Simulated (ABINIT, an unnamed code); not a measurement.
# HfO2 (Fm-3m): elastic constants by linear response, part 2 of 3

Wanted: the second derivatives of the energy of HfO2 (Fm-3m) by strain, field and displacement.

ABINIT 10.8.3; DFT LDA, scalar-relativistic, plane waves, PseudoDojo norm-conserving pseudopotentials.

So far. Step 5 (Zone-centre response): The acoustic modes at Γ come out as far as 2.1 cm⁻¹ from zero, where they should vanish, a small numerical error; the Born charges miss their sum rule by 6.5e-4 e, which is good. The relaxed cell has a = 4.962 Å (conventional setting).

**6. Modes with the sum rule**

anaddb reads the merged derivatives, imposes the acoustic sum rule and charge neutrality, and adds the LO-TO term along chosen directions. Relaxed-ion constants follow from the clamped ones, the internal strain and the force constants.

Contents of anaddb.abi:

```
ddb_filepath "gamma_DDB"
output_file "anaddb.abo"
outdata_prefix "anaddb"
asr 1
chneut 1
enunit 2
eivec 1
nph1l 1
qph1l 0.0 0.0 0.0 1.0
dieflag 3
nph2l 3
qph2l 
    1.0 0.0 0.0 0.0
    0.0 0.0 1.0 0.0
    1.0 1.0 1.0 0.0
elaflag 3
instrflag 1
```

Contents of mrgddb.in:

```
gamma_DDB
merged
2
dfpt_gammao_DS2_DDB
gso_DDB
```

Launch:

```console
$ mrgddb < mrgddb.in > mrgddb.log
$ OMP_NUM_THREADS=1 anaddb anaddb.abi > anaddb.log
```

anaddb.abo, the main output file:

```text
[banners, grids, parts of the stress and lines that vanish by symmetry left out]
-outvars_anaddb: echo values of input variables ----------------------

 Flags :
[...]
Dielectric Tensor and Effective Charges
[...]
Effective charge tensors after
[...]
Phonon wavevector (reduced coordinates) :  0.00000  0.00000  0.00000
 Phonon energies in Hartree :
[...]
Phonon energies in meV     :
-  0.000000E+00  0.000000E+00  0.000000E+00  3.207221E+01  3.207221E+01
-  3.207221E+01  7.581128E+01  7.581128E+01  7.581128E+01
 Phonon frequencies in cm-1    :
-  0.000000E+00  0.000000E+00  0.000000E+00  2.586798E+02  2.586798E+02
-  2.586798E+02  6.114592E+02  6.114592E+02  6.114592E+02
 Phonon frequencies in Thz     :
-  0.000000E+00  0.000000E+00  0.000000E+00  7.755026E+00  7.755026E+00
-  7.755026E+00  1.833109E+01  1.833109E+01  1.833109E+01
 Phonon energies in Kelvin  :
-  0.000000E+00  0.000000E+00  0.000000E+00  3.721826E+02  3.721826E+02
-  3.721826E+02  8.797533E+02  8.797533E+02  8.797533E+02
[...]
-  1  0.00000000E+00  0.00000000E+00 -1.61437885E-03
-     0.00000000E+00  0.00000000E+00  0.00000000E+00
-  2  0.00000000E+00  0.00000000E+00 -1.61437868E-03
-     0.00000000E+00  0.00000000E+00  0.00000000E+00
-  3  0.00000000E+00  0.00000000E+00 -1.61437868E-03
-     0.00000000E+00  0.00000000E+00  0.00000000E+00
[...]
-  1  2.99197581E-07 -1.61437882E-03  0.00000000E+00
-     0.00000000E+00  0.00000000E+00  0.00000000E+00
-  2  2.99197550E-07 -1.61437866E-03  0.00000000E+00
-     0.00000000E+00  0.00000000E+00  0.00000000E+00
-  3  2.99197550E-07 -1.61437866E-03  0.00000000E+00
-     0.00000000E+00  0.00000000E+00  0.00000000E+00
[...]
-  1  1.61437882E-03  2.99197202E-07  0.00000000E+00
-     0.00000000E+00  0.00000000E+00  0.00000000E+00
-  2  1.61437866E-03  2.99197170E-07  0.00000000E+00
-     0.00000000E+00  0.00000000E+00  0.00000000E+00
-  3  1.61437866E-03  2.99197170E-07  0.00000000E+00
-     0.00000000E+00  0.00000000E+00  0.00000000E+00
[...]
-  1  0.00000000E+00  0.00000000E+00  6.83542171E-04
-     0.00000000E+00  0.00000000E+00  0.00000000E+00
[...]
-     0.00000000E+00  0.00000000E+00  0.00000000E+00
[...]
-     0.00000000E+00  0.00000000E+00  0.00000000E+00
[...]
-     0.00000000E+00  0.00000000E+00  0.00000000E+00
[...]
-     0.00000000E+00  0.00000000E+00  0.00000000E+00
[...]
-     1          0.000000     0.000000    -0.000000     0.000000
-     2          0.000000    -0.000000    -0.000000     0.000000
-     3          0.000000     0.000000     0.000000     0.000000
-     4          0.000146    -0.000432     4.587001     4.587001
-     5          0.000135    -4.587001    -0.000432     4.587001
-     6          4.587001     0.000135    -0.000146     4.587001
-     7         -0.000000    -0.000000     0.000000     0.000000
-     8          0.000000    -0.000000     0.000000     0.000000
-     9         -0.000000    -0.000000     0.000000     0.000000
[...]
-   1     Real    0.0000E+00  0.0000E+00  0.0000E+00  0.0000E+00  0.0000E+00  0.0000E+00  0.0000E+00
[...]
-   2     Real    0.0000E+00  0.0000E+00  0.0000E+00  0.0000E+00  0.0000E+00  0.0000E+00  0.0000E+00
[...]
-   3     Real    0.0000E+00  0.0000E+00  0.0000E+00  0.0000E+00  0.0000E+00  0.0000E+00  0.0000E+00
[...]
-   4     Real    6.2877E-13  5.5030E-12  6.2159E-04 -1.8601E-12  1.9770E-08 -5.8486E-08  6.2159E-04
[...]
-   5     Real    5.3643E-13  6.2159E-04  5.5031E-12 -1.8260E-08 -1.7182E-12  5.8487E-08  6.2159E-04
[...]
-   6     Real    6.2159E-04  5.3654E-13  6.2866E-13  1.8262E-08 -1.9768E-08 -5.8078E-13  6.2159E-04
[...]
-   7     Real    0.0000E+00  0.0000E+00  0.0000E+00  0.0000E+00  0.0000E+00  0.0000E+00  0.0000E+00
[...]
-   8     Real    0.0000E+00  0.0000E+00  0.0000E+00  0.0000E+00  0.0000E+00  0.0000E+00  0.0000E+00
[...]
-   9     Real    0.0000E+00  0.0000E+00  0.0000E+00  0.0000E+00  0.0000E+00  0.0000E+00  0.0000E+00
[...]
Phonon at Gamma, with non-analyticity in the
[...]
Phonon energies in Hartree :
[...]
Phonon energies in meV     :
-  0.000000E+00  0.000000E+00  0.000000E+00  3.207221E+01  3.207221E+01
[...]
Phonon frequencies in cm-1    :
[...]
Phonon frequencies in Thz     :
[...]
Phonon energies in Kelvin  :
[...]
Phonon at Gamma, with non-analyticity in the
[...]
Phonon energies in Hartree :
[...]
Phonon energies in meV     :
-  0.000000E+00  0.000000E+00  0.000000E+00  3.207221E+01  3.207221E+01
[...]
Phonon frequencies in cm-1    :
-  0.000000E+00  0.000000E+00  0.000000E+00  2.586798E+02  2.586798E+02
[...]
Phonon frequencies in Thz     :
-  0.000000E+00  0.000000E+00  0.000000E+00  7.755026E+00  7.755026E+00
[...]
Phonon energies in Kelvin  :
-  0.000000E+00  0.000000E+00  0.000000E+00  3.721826E+02  3.721826E+02
[...]
-     0.00000000E+00  0.00000000E+00  0.00000000E+00
[...]
-     0.00000000E+00  0.00000000E+00  0.00000000E+00
[...]
Phonon at Gamma, with non-analyticity in the
[...]
Phonon energies in Hartree :
[...]
Phonon energies in meV     :
-  0.000000E+00  0.000000E+00  0.000000E+00  3.207221E+01  3.207221E+01
-  7.581128E+01  7.581128E+01  7.581128E+01  7.998922E+01
 Phonon frequencies in cm-1    :
-  0.000000E+00  0.000000E+00  0.000000E+00  2.586798E+02  2.586798E+02
-  6.114592E+02  6.114592E+02  6.114592E+02  6.451566E+02
 Phonon frequencies in Thz     :
-  0.000000E+00  0.000000E+00  0.000000E+00  7.755026E+00  7.755026E+00
-  1.833109E+01  1.833109E+01  1.833109E+01  1.934131E+01
 Phonon energies in Kelvin  :
-  0.000000E+00  0.000000E+00  0.000000E+00  3.721826E+02  3.721826E+02
-  8.797533E+02  8.797533E+02  8.797533E+02  9.282364E+02
[...]
-  1  0.00000000E+00  3.88644926E-07 -1.61437880E-03
-     0.00000000E+00  0.00000000E+00  0.00000000E+00
-  2  0.00000000E+00  3.88597748E-07 -1.61437868E-03
-     0.00000000E+00  0.00000000E+00  0.00000000E+00
[...]
-     0.00000000E+00  0.00000000E+00  0.00000000E+00
[...]
-     0.00000000E+00  0.00000000E+00  0.00000000E+00
[...]
-  2  4.14050279E-03 -8.48209243E-07 -9.95316885E-07
-     0.00000000E+00  0.00000000E+00  0.00000000E+00
-  3 -4.14050279E-03  8.48209243E-07  9.95316885E-07
-     0.00000000E+00  0.00000000E+00  0.00000000E+00
[...]
Direction                     Dielectric constant
[...]
Elastic Tensor (clamped ion) (unit:10^2GP):
[...]
Elastic Tensor (relaxed ion) (unit:10^2GP):
[...]
-0.0000000  -0.0000000  -0.0000000  -0.0000000   1.2381281   0.0000000
   0.0000000   0.0000000  -0.0000000  -0.0000000   0.0000000   1.2381281
-
```

Numbers from this step:

```yaml
mean_static_dielectric_constant: 32.51
highest_mode_moved_by_the_lo_to_term: 645.2 cm⁻¹
```

No LO-TO term; unit eigenvectors of the mass-weighted matrix, from anaddb's displacements. The modes at Γ (shares of kinetic energy by element, %):

| mode | frequency (cm⁻¹) | symmetry | Hf % | O % |
| --- | --- | --- | --- | --- |
| 1 | 0.0 | acoustic | 85 | 15 |
| 2 | 0.0 | acoustic | 85 | 15 |
| 3 | 0.0 | acoustic | 85 | 15 |
| 4 | 258.7 | T1u | 15 | 85 |
| 5 | 258.7 | T1u | 15 | 85 |
| 6 | 258.7 | T1u | 15 | 85 |
| 7 | 611.5 | T2g | 0 | 100 |
| 8 | 611.5 | T2g | 0 | 100 |
| 9 | 611.5 | T2g | 0 | 100 |

Displacements in mode 6 (258.7 cm⁻¹), the largest set to 1:
```
Hf1  0.18  0.00  0.00
O2  -1.00  0.00  0.00
O3  -1.00  0.00  0.00
```

Displacements in mode 9 (611.5 cm⁻¹), the largest set to 1:
```
Hf1  0.00  0.00  0.00
O2   1.00  0.00  0.00
O3  -1.00  0.00  0.00
```

Trace of the oscillator strength, degenerate modes summed. Lines of the infrared spectrum (strongest = 100):

```
position (cm⁻¹)  lines merged  IR intensity, relative
            259             3                     100
            612             3                     0.0
```

Static dielectric tensor (ions relaxed, fixed cell):

```
32.51  0.00  0.00
 0.00 32.51  0.00
 0.00  0.00 32.51
```

C, clamped ions (GPa):

```
636.0 121.1 121.1   0.0   0.0   0.0
121.1 636.0 121.1   0.0   0.0   0.0
121.1 121.1 636.0   0.0   0.0   0.0
  0.0   0.0   0.0 118.4   0.0   0.0
  0.0   0.0   0.0   0.0 118.4   0.0
  0.0   0.0   0.0   0.0   0.0 118.4
```

C, relaxed ions (GPa):

```
636.0 121.1 121.1   0.0   0.0   0.0
121.1 636.0 121.1   0.0   0.0   0.0
121.1 121.1 636.0   0.0   0.0   0.0
  0.0   0.0   0.0  80.8   0.0   0.0
  0.0   0.0   0.0   0.0  80.8   0.0
  0.0   0.0   0.0   0.0   0.0  80.8
```

The rule moves no optical mode by more than 0.1 cm⁻¹.

**7. Sum rules set otherwise (asr 0)**

Without the rule the raw error of the acoustic modes shows.

anaddb.abi, as its differences from that of step 6:

```diff
@@ -3,4 +3,4 @@
 outdata_prefix "anaddb"
-asr 1
-chneut 1
+asr 0
+chneut 0
 enunit 2
```

mrgddb.in is that of step 6.

anaddb.abo, the main output file:

```text
[banners, grids, parts of the stress and lines that vanish by symmetry left out]
-outvars_anaddb: echo values of input variables ----------------------

 Flags :
[...]
Dielectric Tensor and Effective Charges
[...]
Effective charge tensors after
[...]
Phonon wavevector (reduced coordinates) :  0.00000  0.00000  0.00000
 Phonon energies in Hartree :
[...]
Phonon energies in meV     :
-  2.631610E-01  2.631610E-01  2.631610E-01  3.207817E+01  3.207817E+01
-  3.207817E+01  7.581425E+01  7.581425E+01  7.581425E+01
 Phonon frequencies in cm-1    :
-  2.122536E+00  2.122536E+00  2.122536E+00  2.587278E+02  2.587278E+02
-  2.587278E+02  6.114831E+02  6.114831E+02  6.114831E+02
 Phonon frequencies in Thz     :
-  6.363204E-02  6.363204E-02  6.363204E-02  7.756466E+00  7.756466E+00
-  7.756466E+00  1.833180E+01  1.833180E+01  1.833180E+01
 Phonon energies in Kelvin  :
-  3.053856E+00  3.053856E+00  3.053856E+00  3.722516E+02  3.722516E+02
-  3.722516E+02  8.797878E+02  8.797878E+02  8.797878E+02
[...]
-  1  0.00000000E+00  0.00000000E+00 -1.61448595E-03
-     0.00000000E+00  0.00000000E+00  0.00000000E+00
-  2  0.00000000E+00  0.00000000E+00 -1.61378106E-03
-     0.00000000E+00  0.00000000E+00  0.00000000E+00
-  3  0.00000000E+00  0.00000000E+00 -1.61378106E-03
-     0.00000000E+00  0.00000000E+00  0.00000000E+00
[...]
-  1  0.00000000E+00 -1.61448596E-03  0.00000000E+00
-     0.00000000E+00  0.00000000E+00  0.00000000E+00
-  2  0.00000000E+00 -1.61378107E-03  0.00000000E+00
-     0.00000000E+00  0.00000000E+00  0.00000000E+00
-  3  0.00000000E+00 -1.61378107E-03  0.00000000E+00
-     0.00000000E+00  0.00000000E+00  0.00000000E+00
[...]
-  1  1.61448596E-03  0.00000000E+00  0.00000000E+00
-     0.00000000E+00  0.00000000E+00  0.00000000E+00
-  2  1.61378107E-03  0.00000000E+00  0.00000000E+00
-     0.00000000E+00  0.00000000E+00  0.00000000E+00
-  3  1.61378107E-03  0.00000000E+00  0.00000000E+00
-     0.00000000E+00  0.00000000E+00  0.00000000E+00
[...]
-  1  1.36680023E-07 -3.53431386E-07 -6.83289036E-04
-     0.00000000E+00  0.00000000E+00  0.00000000E+00
[...]
-     0.00000000E+00  0.00000000E+00  0.00000000E+00
[...]
-     0.00000000E+00  0.00000000E+00  0.00000000E+00
[...]
-     0.00000000E+00  0.00000000E+00  0.00000000E+00
[...]
-     0.00000000E+00  0.00000000E+00  0.00000000E+00
[...]
-     1          0.000000    -0.000000    -0.001773     0.001773
-     2          0.000000    -0.001773     0.000000     0.001773
-     3          0.001773     0.000000     0.000000     0.001773
-     4          0.000917    -0.002372    -4.586452     4.586452
-     5          0.000799    -4.586452     0.002373     4.586452
-     6          4.586452     0.000800     0.000917     4.586452
-     7         -0.000000     0.000000    -0.000000     0.000000
-     8          0.000000     0.000000     0.000000     0.000000
-     9         -0.000000    -0.000000    -0.000000     0.000000
[...]
-   1     Real    0.0000E+00  0.0000E+00  2.4555E-11  0.0000E+00  0.0000E+00  0.0000E+00  2.4555E-11
[...]
-   2     Real    0.0000E+00  2.4555E-11  0.0000E+00  0.0000E+00  0.0000E+00  0.0000E+00  2.4555E-11
[...]
-   3     Real    2.4555E-11  0.0000E+00  0.0000E+00  0.0000E+00  0.0000E+00  0.0000E+00  2.4555E-11
[...]
-   4     Real    2.4869E-11  1.6628E-10  6.2151E-04 -6.4306E-11 -1.2432E-07  3.2148E-07  6.2151E-04
[...]
-   5     Real    1.8866E-11  6.2151E-04  1.6631E-10 -1.0828E-07  5.6014E-11 -3.2150E-07  6.2151E-04
[...]
-   6     Real    6.2151E-04  1.8888E-11  2.4846E-11  1.0835E-07  1.2427E-07  2.1663E-11  6.2151E-04
[...]
-   7     Real    0.0000E+00  0.0000E+00  0.0000E+00  0.0000E+00  0.0000E+00  0.0000E+00  0.0000E+00
[...]
-   8     Real    0.0000E+00  0.0000E+00  0.0000E+00  0.0000E+00  0.0000E+00  0.0000E+00  0.0000E+00
[...]
-   9     Real    0.0000E+00  0.0000E+00  0.0000E+00  0.0000E+00  0.0000E+00  0.0000E+00  0.0000E+00
[...]
Phonon at Gamma, with non-analyticity in the
[...]
Phonon energies in Hartree :
[...]
Phonon energies in meV     :
-  2.631610E-01  2.631610E-01  2.632258E-01  3.207817E+01  3.207817E+01
[...]
Phonon frequencies in cm-1    :
[...]
Phonon frequencies in Thz     :
[...]
Phonon energies in Kelvin  :
[...]
Phonon at Gamma, with non-analyticity in the
[...]
Phonon energies in Hartree :
[...]
Phonon energies in meV     :
-  2.631610E-01  2.631610E-01  2.632258E-01  3.207817E+01  3.207817E+01
[...]
Phonon frequencies in cm-1    :
-  2.122536E+00  2.122536E+00  2.123059E+00  2.587278E+02  2.587278E+02
[...]
Phonon frequencies in Thz     :
-  6.363204E-02  6.363204E-02  6.364771E-02  7.756466E+00  7.756466E+00
[...]
Phonon energies in Kelvin  :
-  3.053856E+00  3.053856E+00  3.054608E+00  3.722516E+02  3.722516E+02
[...]
-     0.00000000E+00  0.00000000E+00  0.00000000E+00
[...]
-     0.00000000E+00  0.00000000E+00  0.00000000E+00
[...]
Phonon at Gamma, with non-analyticity in the
[...]
Phonon energies in Hartree :
[...]
Phonon energies in meV     :
-  2.631610E-01  2.631610E-01  2.632258E-01  3.207817E+01  3.207817E+01
-  7.581425E+01  7.581425E+01  7.581425E+01  7.998757E+01
 Phonon frequencies in cm-1    :
-  2.122536E+00  2.122536E+00  2.123059E+00  2.587278E+02  2.587278E+02
-  6.114831E+02  6.114831E+02  6.114831E+02  6.451433E+02
 Phonon frequencies in Thz     :
-  6.363204E-02  6.363204E-02  6.364771E-02  7.756466E+00  7.756466E+00
-  1.833180E+01  1.833180E+01  1.833180E+01  1.934091E+01
 Phonon energies in Kelvin  :
-  3.053856E+00  3.053856E+00  3.054608E+00  3.722516E+02  3.722516E+02
-  8.797878E+02  8.797878E+02  8.797878E+02  9.282172E+02
[...]
-  1  1.59347282E-04  1.05351509E-03 -1.21296304E-03
-     0.00000000E+00  0.00000000E+00  0.00000000E+00
-  2  1.59277695E-04  1.05305510E-03 -1.21243347E-03
-     0.00000000E+00  0.00000000E+00  0.00000000E+00
[...]
-     0.00000000E+00  0.00000000E+00  0.00000000E+00
[...]
-     0.00000000E+00  0.00000000E+00  0.00000000E+00
[...]
-  2  4.14050289E-03 -8.68774273E-07 -2.90573648E-07
-     0.00000000E+00  0.00000000E+00  0.00000000E+00
-  3 -4.14050289E-03  8.68774273E-07  2.90573648E-07
-     0.00000000E+00  0.00000000E+00  0.00000000E+00
[...]
Direction                     Dielectric constant
[...]
Increase cutoff energy or k-points sampling.
[...]
increase cutoff energy or k-points sampling.
[...]
Elastic Tensor (clamped ion) (unit:10^2GP):
[...]
Elastic Tensor (relaxed ion) (unit:10^2GP):
[...]
-0.0000000  -0.0000000  -0.0000000  -0.0000000   1.2380828   0.0000000
   0.0000000   0.0000000  -0.0000000  -0.0000000   0.0000000   1.2380828
-
```

This step gave:

| Quantity | Value |
| --- | --- |
| mean static dielectric constant | 32.49 |

Zone-centre frequencies as printed; negative means imaginary. Modes:

| mode | frequency (cm⁻¹) |
| --- | --- |
| 1 | 2.12 |
| 2 | 2.12 |
| 3 | 2.12 |
| 4 | 258.7 |
| 5 | 258.7 |
| 6 | 258.7 |
| 7 | 611.5 |
| 8 | 611.5 |
| 9 | 611.5 |

(Continued in part 3 of 3.)

[Host names and launcher messages were left out of these logs when they were recorded.]

[Logs are printed without paths, hosts, clocks, repeated set-up lines and the standing remarks that a program may print on its own settings, such as how far it seeks lower states.]

[Hosts, paths, dates, database ids (printed as entryN), source tags and the programs' standing remarks are cut or masked in the printed files.]
